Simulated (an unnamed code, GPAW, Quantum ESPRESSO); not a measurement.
# Bilayer T-ZrS2: surface electronic structure, part 3 of 8

Wanted: the bands by layer, the work function or ionisation potential, and valence spectra of bilayer T-ZrS2.

unnamed code, Quantum ESPRESSO 7.5 and GPAW 26.7.0; DFT, PBEsol, plane-wave PAW, default files, scalar-relativistic (the session's first sound run).

So far, gap on the k-mesh (eV): step 2 (the crystal that the slab is cut from) 0.722.

## Step 4: Layer-resolved bands, DOS and potential (continued)

Shapes are the site's partial DOS without matrix elements, which overweights lines from ligand s bands. Emission peaks, by row:

```
               line  energy (eV)  height (%)
           S K-beta       -2.322         100
           S K-beta       -1.272       90.62
S K-beta, E along x       -2.522       102.3
S K-beta, E along x       -1.272        92.1
S K-beta, E along y       -2.522       102.3
S K-beta, E along y       -1.272        92.1
S K-beta, E along z       -2.122       106.7
S K-beta, E along z      -0.9225       91.96
             S L2,3       -11.47         100
             S L2,3       -2.072       6.377
         Zr L-beta2       -11.52       18.38
         Zr L-beta2       -2.622         100
```

The spectra weight each projected shell by its atomic cross section (Dirac–Hartree–Slater) and angular factor, for unpolarised light with the analyser at 54.7° from the beam. Broadening, on top of any smearing of the DOS itself: a Gaussian of 0.6 eV and a Lorentzian of 0.2 eV plus 0.08 times the binding energy (full widths), Fermi edge at 300 K. Each atom is damped by exp[−depth/(λ cos θ)], θ = 60° from the normal, λ from the universal curve. Curves are cut 10 eV under the photon energy, above any shell that the free atom's threshold puts out of reach, or at the lower edge of the window: 10.3 eV at 21.2 eV, 28.8 eV at 40.8 eV, 28.8 eV at 1253.6 eV, 28.8 eV at 1486.7 eV and 28.8 eV at 5414.7 eV. A star in tables and legends marks shells that hold the states left over by the projection (0.6 % of the filled ones), a stand-in for orbitals that the files don't project on. Dipole terms alone, which is rough above 3 keV; no background, satellites or final-state effects.

Share of each shell in the spectrum's area (%), by photon energy:

```
shell  21.2 eV  40.8 eV  1253.6 eV  1486.7 eV  5414.7 eV
 S 3s      0.0      9.0       17.4       17.6       20.1
 S 3p     43.1     15.3       13.7       12.0        4.3
Zr 4p      0.0     53.1       59.2       61.7       71.6
Zr 4d     56.8     22.3        9.0        8.0        2.6
```

Cross sections used, in Mb an electron:

```
shell  21.2 eV  40.8 eV  1253.6 eV  1486.7 eV  5414.7 eV
 S 3s        -     0.21     0.0014     9.8e-4     4.3e-5
 S 3p      1.1     0.14     4.3e-4     2.5e-4     3.5e-6
Zr 4p        -      1.0     0.0033     0.0024     1.1e-4
Zr 4d      5.5     0.79     9.3e-4     5.6e-4     6.9e-6
```

Regions along c: top from 13.9 to 20.1 Å, middle from 9.8 to 13.9 Å.

States with weight above 0.08 nearest the zero at K of the zone, within the window kept, -4.6 to 4.9 eV (levels that the program groups as degenerate share a row):

```
E (eV)  weight, total  weight, top  weight, middle
 -3.38           2.00         0.94            0.13
 -3.13           1.00         0.33            0.35
 -2.01           2.00         0.75            0.49
 -1.91           1.00         0.34            0.33
 -1.79           2.00         0.61            0.79
 -1.44           1.00         0.24            0.53
  2.30           1.00         0.40            0.20
  2.39           1.00         0.41            0.18
  3.02           2.00         0.81            0.37
  3.25           2.00         0.81            0.38
```

States with weight above 0.08 nearest the zero at Γ of the zone, within the window kept, -4.6 to 4.9 eV (levels that the program groups as degenerate share a row):

```
E (eV)  weight, total  weight, top  weight, middle
 -2.79           2.00         0.68            0.64
 -2.75           2.00         0.70            0.59
 -1.44           1.00         0.34            0.32
 -0.25           1.00         0.31            0.39
 -0.14           2.00         0.54            0.91
  0.00           2.00         0.54            0.91
  1.57           2.00         0.82            0.36
  1.61           2.00         0.82            0.35
  2.48           1.00         0.34            0.31
  2.70           1.00         0.29            0.41
```

States with weight above 0.08 nearest the zero at M of the zone, within the window kept, -4.6 to 4.9 eV (levels that the program groups as degenerate share a row):

```
E (eV)  weight, total  weight, top  weight, middle
 -2.63           1.00         0.27            0.45
 -2.48           1.00         0.33            0.34
 -2.41           1.00         0.43            0.13
 -2.22           1.00         0.17            0.65
 -1.62           1.00         0.37            0.27
 -1.14           1.00         0.31            0.38
 -0.89           1.00         0.27            0.45
 -0.86           1.00         0.31            0.39
  0.97           1.00         0.38            0.25
  1.06           1.00         0.31            0.38
```

The largest force component on a free atom is 0.082 eV/Å. The relaxation held a dispersion term that this run leaves out, so the two needn't agree; the term doesn't enter the levels.

## Step 5: The same cell in Quantum ESPRESSO

This step: DFT, PBEsol, plane waves, ultrasoft GBRV pseudopotentials, scalar-relativistic (Quantum ESPRESSO 7.5).

The main run's cell is run in Quantum ESPRESSO, with other potentials, to see which digits hang on the program.

File scf.in:

```
&control
  calculation = 'scf'
  prefix = 'pes'
  outdir = './tmp'
  pseudo_dir = './pp'
  tprnfor = .true.
/
&system
  ibrav = 0
  nat = 6
  ntyp = 2
  ecutwfc = 40.0
  ecutrho = 200.0
  occupations = 'smearing'
  nbnd = 33
  smearing = 'fd'
  degauss = 0.00147
/
&electrons
  conv_thr = 6e-09
  mixing_beta = 0.3
  electron_maxstep = 120
  mixing_mode = 'local-TF'
/
ATOMIC_SPECIES
S 32.0600 s_pbesol_v1.4.uspp.F.UPF
Zr 91.2240 zr_pbesol_v1.uspp.F.UPF
CELL_PARAMETERS angstrom
 3.629999041 -0.000000000 0.000000000
 -1.814999520 3.143671385 0.000000000
 0.000000000 0.000000000 23.765640000
ATOMIC_POSITIONS crystal
S 0.333333333 0.666666667 0.677561334
Zr -0.000000000 0.000000000 0.616845798
S 0.666666667 0.333333333 0.556129141
S 0.333333333 0.666666667 0.443870859
Zr 0.000000000 -0.000000000 0.383154202
S 0.666666667 0.333333333 0.322438666
K_POINTS automatic
12 12 1 0 0 0
```

Launch:

```sh
$ OMP_NUM_THREADS=1 mpirun -n 8 pw.x -nk 8 -in scf.in > scf.out
```

Numbers of over 12 decimals in the logs are rounded to 6 here.

The log of the run:

```text
Program PWSCF v.7.5 starts

     This program is part of the open-source Quantum ESPRESSO suite
     for quantum simulation of materials; please cite
         "P. Giannozzi et al., J. Phys.:Condens. Matter 21 395502 (2009);
         "P. Giannozzi et al., J. Phys.:Condens. Matter 29 465901 (2017);
         "P. Giannozzi et al., J. Chem. Phys. 152 154105 (2020);
          URL
     in publications or presentations arising from this work. More details at

     Parallel version (MPI & OpenMP), running on       8 processor cores
     Number of MPI processes:                 8
     Threads/MPI process:                     1

     MPI processes distributed on     1 nodes
     255036 MiB available memory on the printing compute node when the environment starts

     Current dimensions of program PWSCF are:
     Max number of different atomic species (ntypx) = 10
     Max number of k-points (npk) =  40000
     Max angular momentum in pseudopotentials (lmaxx) =  4
     Message from routine setup:
     using ibrav=0 with symmetry is DISCOURAGED, use correct ibrav instead

     K-points division:     npool     =       8
     Subspace diagonalization in iterative solution of the eigenvalue problem:
     a serial algorithm will be used

     G-vector sticks info
     --------------------
     sticks:   dense  smooth     PW     G-vecs:    dense   smooth      PW
     Sum         649     511    151                87575    62575   10329

     Using Slab Decomposition

     bravais-lattice index     =            0
     lattice parameter (alat)  =       6.8597  a.u.
     unit-cell volume          =    1830.1630 (a.u.)^3
     number of atoms/cell      =            6
     number of atomic types    =            2
     number of electrons       =        48.00
     number of Kohn-Sham states=           33
     kinetic-energy cutoff     =      40.0000  Ry
     charge density cutoff     =     200.0000  Ry
     scf convergence threshold =      6.0E-09
     mixing beta               =       0.3000
     number of iterations used =            8  local-TF  mixing
     Exchange-correlation= SLA  PW   PSX  PSC
                           (   1   4  10   8   0   0   0)

     celldm(1)=   6.859704  celldm(2)=   0.000000  celldm(3)=   0.000000
     celldm(4)=   0.000000  celldm(5)=   0.000000  celldm(6)=   0.000000

     crystal axes: (cart. coord. in units of alat)
               a(1) = (   1.000000  -0.000000   0.000000 )
               a(2) = (  -0.500000   0.866025   0.000000 )
               a(3) = (   0.000000   0.000000   6.547010 )

     reciprocal axes: (cart. coord. in units 2 pi/alat)
               b(1) = (  1.000000  0.577350 -0.000000 )
               b(2) = (  0.000000  1.154701 -0.000000 )
               b(3) = ( -0.000000 -0.000000  0.152741 )

     PseudoPot. # 1 for S  read from file:
     ./pp/s_pbesol_v1.4.uspp.F.UPF
     Pseudo is Ultrasoft + core correction, Zval =  6.0
     Generated by new atomic code, or converted to UPF format
     Using radial grid of  907 points,  6 beta functions with:
                l(1) =   0
                l(2) =   0
                l(3) =   1
                l(4) =   1
                l(5) =   2
                l(6) =   2
     Q(r) pseudized with  8 coefficients,  rinner =    1.300   1.300   1.300
                                                       1.300   1.300

     PseudoPot. # 2 for Zr read from file:
     ./pp/zr_pbesol_v1.uspp.F.UPF
     Pseudo is Ultrasoft + core correction, Zval = 12.0
     Generated by new atomic code, or converted to UPF format
     Using radial grid of  887 points,  6 beta functions with:
                l(1) =   0
                l(2) =   0
                l(3) =   1
                l(4) =   1
                l(5) =   2
                l(6) =   2
     Q(r) pseudized with  6 coefficients,  rinner =    1.200   1.200   1.200
                                                       1.200   1.200

     atomic species   valence    mass     pseudopotential
     S                 6.00    32.06000     S ( 1.00)
     Zr               12.00    91.22400     Zr( 1.00)

     12 Sym. Ops., with inversion, found

   Cartesian axes

     site n.     atom                  positions (alat units)
         1        S      tau(   1) = (  -0.0000000   0.5773503   4.4360008  )
         2        Zr     tau(   2) = (   0.0000000   0.0000000   4.0384956  )
         3        S      tau(   3) = (   0.5000000   0.2886751   3.6409830  )
         4        S      tau(   4) = (  -0.0000000   0.5773503   2.9060269  )
         5        Zr     tau(   5) = (   0.0000000   0.0000000   2.5085144  )
         6        S      tau(   6) = (   0.5000000   0.2886751   2.1110092  )

     number of k points=    19  Fermi-Dirac smearing, width (Ry)=  0.0015
                       cart. coord. in units 2pi/alat
        k(    1) = (   0.0000000   0.0000000   0.0000000), wk =   0.0138889
        k(    2) = (   0.0000000   0.0962250   0.0000000), wk =   0.0833333
        k(    3) = (   0.0000000   0.1924501   0.0000000), wk =   0.0833333
        k(    4) = (   0.0000000   0.2886751   0.0000000), wk =   0.0833333
        k(    5) = (   0.0000000   0.3849002   0.0000000), wk =   0.0833333
        k(    6) = (   0.0000000   0.4811252   0.0000000), wk =   0.0833333
        k(    7) = (   0.0000000  -0.5773503   0.0000000), wk =   0.0416667
        k(    8) = (   0.0833333   0.1443376   0.0000000), wk =   0.0833333
        k(    9) = (   0.0833333   0.2405626   0.0000000), wk =   0.1666667
        k(   10) = (   0.0833333   0.3367877   0.0000000), wk =   0.1666667
        k(   11) = (   0.0833333   0.4330127   0.0000000), wk =   0.1666667
        k(   12) = (   0.0833333   0.5292377   0.0000000), wk =   0.1666667
        k(   13) = (   0.1666667   0.2886751   0.0000000), wk =   0.0833333
        k(   14) = (   0.1666667   0.3849002   0.0000000), wk =   0.1666667
        k(   15) = (   0.1666667   0.4811252   0.0000000), wk =   0.1666667
        k(   16) = (   0.1666667   0.5773503   0.0000000), wk =   0.0833333
        k(   17) = (   0.2500000   0.4330127   0.0000000), wk =   0.0833333
        k(   18) = (   0.2500000   0.5292377   0.0000000), wk =   0.1666667
        k(   19) = (   0.3333333   0.5773503   0.0000000), wk =   0.0277778

     Dense  grid:    87575 G-vectors     FFT dimensions: (  32,  32, 216)

     Smooth grid:    62575 G-vectors     FFT dimensions: (  27,  27, 192)

     Initial potential from superposition of free atoms

     starting charge      47.9959, renormalised to      48.0000

[...]
ethr =  3.85E-08,  avg # of iterations =  2.6

     negative rho (up, down):  1.240E-01 0.000E+00

     total energy              =    -294.99641064 Ry
     estimated scf accuracy    <       0.00000908 Ry

     iteration # 13     ecut=    40.00 Ry     beta= 0.30
     Davidson diagonalization with overlap
     ethr =  1.89E-08,  avg # of iterations =  2.9

     negative rho (up, down):  1.242E-01 0.000E+00

     total energy              =    -294.99641549 Ry
     estimated scf accuracy    <       0.00001329 Ry

     iteration # 14     ecut=    40.00 Ry     beta= 0.30
     Davidson diagonalization with overlap
     ethr =  1.89E-08,  avg # of iterations =  2.0

     negative rho (up, down):  1.242E-01 0.000E+00

     total energy              =    -294.99641658 Ry
     estimated scf accuracy    <       0.00000314 Ry

     iteration # 15     ecut=    40.00 Ry     beta= 0.30
     Davidson diagonalization with overlap
     ethr =  6.54E-09,  avg # of iterations =  2.1

     negative rho (up, down):  1.242E-01 0.000E+00

     total energy              =    -294.99641666 Ry
     estimated scf accuracy    <       0.00000126 Ry

     iteration # 16     ecut=    40.00 Ry     beta= 0.30
     Davidson diagonalization with overlap
     ethr =  2.62E-09,  avg # of iterations =  2.0

     negative rho (up, down):  1.243E-01 0.000E+00

     total energy              =    -294.99641694 Ry
     estimated scf accuracy    <       0.00000020 Ry

     iteration # 17     ecut=    40.00 Ry     beta= 0.30
     Davidson diagonalization with overlap
     ethr =  4.15E-10,  avg # of iterations =  1.9

     negative rho (up, down):  1.242E-01 0.000E+00

     total energy              =    -294.99641694 Ry
     estimated scf accuracy    <       0.00000005 Ry

     iteration # 18     ecut=    40.00 Ry     beta= 0.30
     Davidson diagonalization with overlap
     ethr =  1.06E-10,  avg # of iterations =  3.7

     negative rho (up, down):  1.242E-01 0.000E+00

     total energy              =    -294.99641696 Ry
     estimated scf accuracy    <       0.00000005 Ry

     iteration # 19     ecut=    40.00 Ry     beta= 0.30
     Davidson diagonalization with overlap
     ethr =  1.02E-10,  avg # of iterations =  2.1

     negative rho (up, down):  1.242E-01 0.000E+00

     End of self-consistent calculation

          k = 0.0000 0.0000 0.0000 (  7735 PWs)   bands (ev):

   -48.3795 -48.3795 -26.5035 -26.5026 -26.3312 -26.3312 -26.3311 -26.3311
   -12.4228 -12.1519 -11.1995 -10.8549  -4.0614  -3.2512  -2.4519  -2.4519
    -2.4101  -2.4101  -1.1009   0.0864   0.1950   0.1950   0.3317   0.3317
     1.9073   1.9073   1.9442   1.9442   2.8196   3.0369   5.4195   5.4196
     5.7734

          k = 0.0000 0.0962 0.0000 (  7738 PWs)   bands (ev):

   -48.3780 -48.3780 -26.4989 -26.4981 -26.3521 -26.3520 -26.3356 -26.3356
   -12.3468 -12.0768 -11.2023 -10.8737  -3.9761  -3.1940  -2.6355  -2.5144
    -2.4111  -2.3608  -0.8361  -0.3351  -0.1544  -0.0317   0.1253   0.1850
     1.9720   2.0258   2.1694   2.2111   2.9082   3.1803   5.0741   5.3578
     5.3686

          k = 0.0000 0.1925 0.0000 (  7788 PWs)   bands (ev):

   -48.3739 -48.3739 -26.4866 -26.4859 -26.4085 -26.4084 -26.3477 -26.3476
   -12.1351 -11.8692 -11.2072 -10.9234  -3.7638  -3.0860  -2.9437  -2.5763
    -2.3129  -2.2396  -1.2881  -1.1400  -0.4242  -0.3931  -0.2474   0.1930
     1.9067   1.9517   2.6942   2.7029   3.1545   3.4623   4.8625   4.9626
     5.2834

          k = 0.0000 0.2887 0.0000 (  7820 PWs)   bands (ev):

   -48.3682 -48.3682 -26.4870 -26.4869 -26.4670 -26.4665 -26.3641 -26.3641
   -11.8414 -11.5883 -11.1976 -10.9777  -3.6232  -3.1022  -2.9434  -2.6237
    -2.2283  -2.1827  -2.1224  -1.8446  -0.7156  -0.5242  -0.3983   0.0188
     1.7109   1.7430   3.1298   3.1839   3.4420   3.7032   4.9109   5.2814
     5.3454

          k = 0.0000 0.3849 0.0000 (  7822 PWs)   bands (ev):

[...]
5.9245

          k = 0.0000 0.4811 0.0000 (  7826 PWs)   bands (ev):

[...]
6.2254

          k = 0.0000-0.5774 0.0000 (  7850 PWs)   bands (ev):

[...]
6.2197

          k = 0.0833 0.1443 0.0000 (  7763 PWs)   bands (ev):

[...]
5.3255

          k = 0.0833 0.2406 0.0000 (  7796 PWs)   bands (ev):

[...]
5.2816

          k = 0.0833 0.3368 0.0000 (  7823 PWs)   bands (ev):

[...]
5.4621

          k = 0.0833 0.4330 0.0000 (  7837 PWs)   bands (ev):

[...]
6.0850

          k = 0.0833 0.5292 0.0000 (  7832 PWs)   bands (ev):

[...]
6.4159

          k = 0.1667 0.2887 0.0000 (  7823 PWs)   bands (ev):

[...]
5.3305

          k = 0.1667 0.3849 0.0000 (  7839 PWs)   bands (ev):

[...]
5.9346

          k = 0.1667 0.4811 0.0000 (  7839 PWs)   bands (ev):

[...]
6.4198

          k = 0.1667 0.5774 0.0000 (  7829 PWs)   bands (ev):

[...]
6.3223

          k = 0.2500 0.4330 0.0000 (  7831 PWs)   bands (ev):

[...]
6.3922

          k = 0.2500 0.5292 0.0000 (  7829 PWs)   bands (ev):

   -48.3548 -48.3548 -26.5769 -26.5768 -26.4885 -26.4884 -26.4285 -26.4281
   -11.1812 -11.1012 -10.9602 -10.9297  -3.5610  -3.5397  -3.2020  -3.0337
    -2.5841  -2.3806  -1.8421  -1.7732  -1.7301  -1.5014  -1.1057  -1.0323
     2.4791   2.5451   3.2624   3.4811   3.6913   3.7280   5.3174   5.5172
     6.0896

          k = 0.3333 0.5774 0.0000 (  7821 PWs)   bands (ev):

   -48.3540 -48.3540 -26.5389 -26.5389 -26.5386 -26.5386 -26.4264 -26.4261
   -11.0652 -11.0652 -10.9792 -10.9792  -3.3034  -3.3034  -3.1572  -3.0496
    -3.0496  -2.7937  -1.6782  -1.6782  -1.5779  -1.4621  -1.4621  -1.1065
     2.6382   2.7283   3.3564   3.3564   3.5894   3.5894   5.5869   5.5871
     6.0143

     the Fermi energy is     0.7980 ev

!    total energy              =    -294.99641697 Ry
     estimated scf accuracy    <          4.4E-09 Ry
     smearing contrib. (-TS)   =      -0.00000000 Ry
     internal energy E=F+TS    =    -294.99641697 Ry

     The total energy is F=E-TS. E is the sum of the following terms:
     one-electron contribution =   -1757.31450365 Ry
     hartree contribution      =     883.39050536 Ry
     xc contribution           =     -68.83104615 Ry
     ewald contribution        =     647.75862747 Ry

     convergence has been achieved in  19 iterations

     negative rho (up, down):  1.242E-01 0.000E+00

     Forces acting on atoms (cartesian axes, Ry/au):

     atom    1 type  1   force =     0.00000000    0.00000000    0.00261567
     atom    2 type  2   force =    -0.00000000   -0.00000000    0.00319512
     atom    3 type  1   force =     0.00000000    0.00000000    0.00061901
     atom    4 type  1   force =     0.00000000    0.00000000   -0.00061901
     atom    5 type  2   force =     0.00000000   -0.00000000   -0.00319512
     atom    6 type  1   force =     0.00000000    0.00000000   -0.00261567

     Total force =     0.005905     Total SCF correction =     0.000167

     XML data file, charge density, pseudopotentials, collected wavefunctions

     Called by init_run:

     Called by electrons:

     Called by c_bands:

     Called by *egterg:

     Called by h_psi:

     General routines

     Parallel routines

=------------------------------------------------------------------------------=
   JOB DONE.
=------------------------------------------------------------------------------=
```

Numbers from this step:

| Item | Value |
| --- | --- |
| free energy | -4013.6307 eV |
| Fermi energy | 0.7980 eV |
| gap on the k-mesh | 0.9687 eV |

(Continued in part 4 of 8.)

[Logs are printed without paths, hosts, clocks, repeated set-up lines and the standing remarks that a program may print on its own settings, such as how far it seeks lower states.]

[Hosts, paths, dates, database ids (printed as entryN), source tags and the programs' standing remarks are cut or masked in the printed files.]

[Maps of the electrostatic potential energy from the unnamed code leave out the sawtooth potential of an applied field or a dipole correction, so their vacuum need not be flat; work functions include it.]
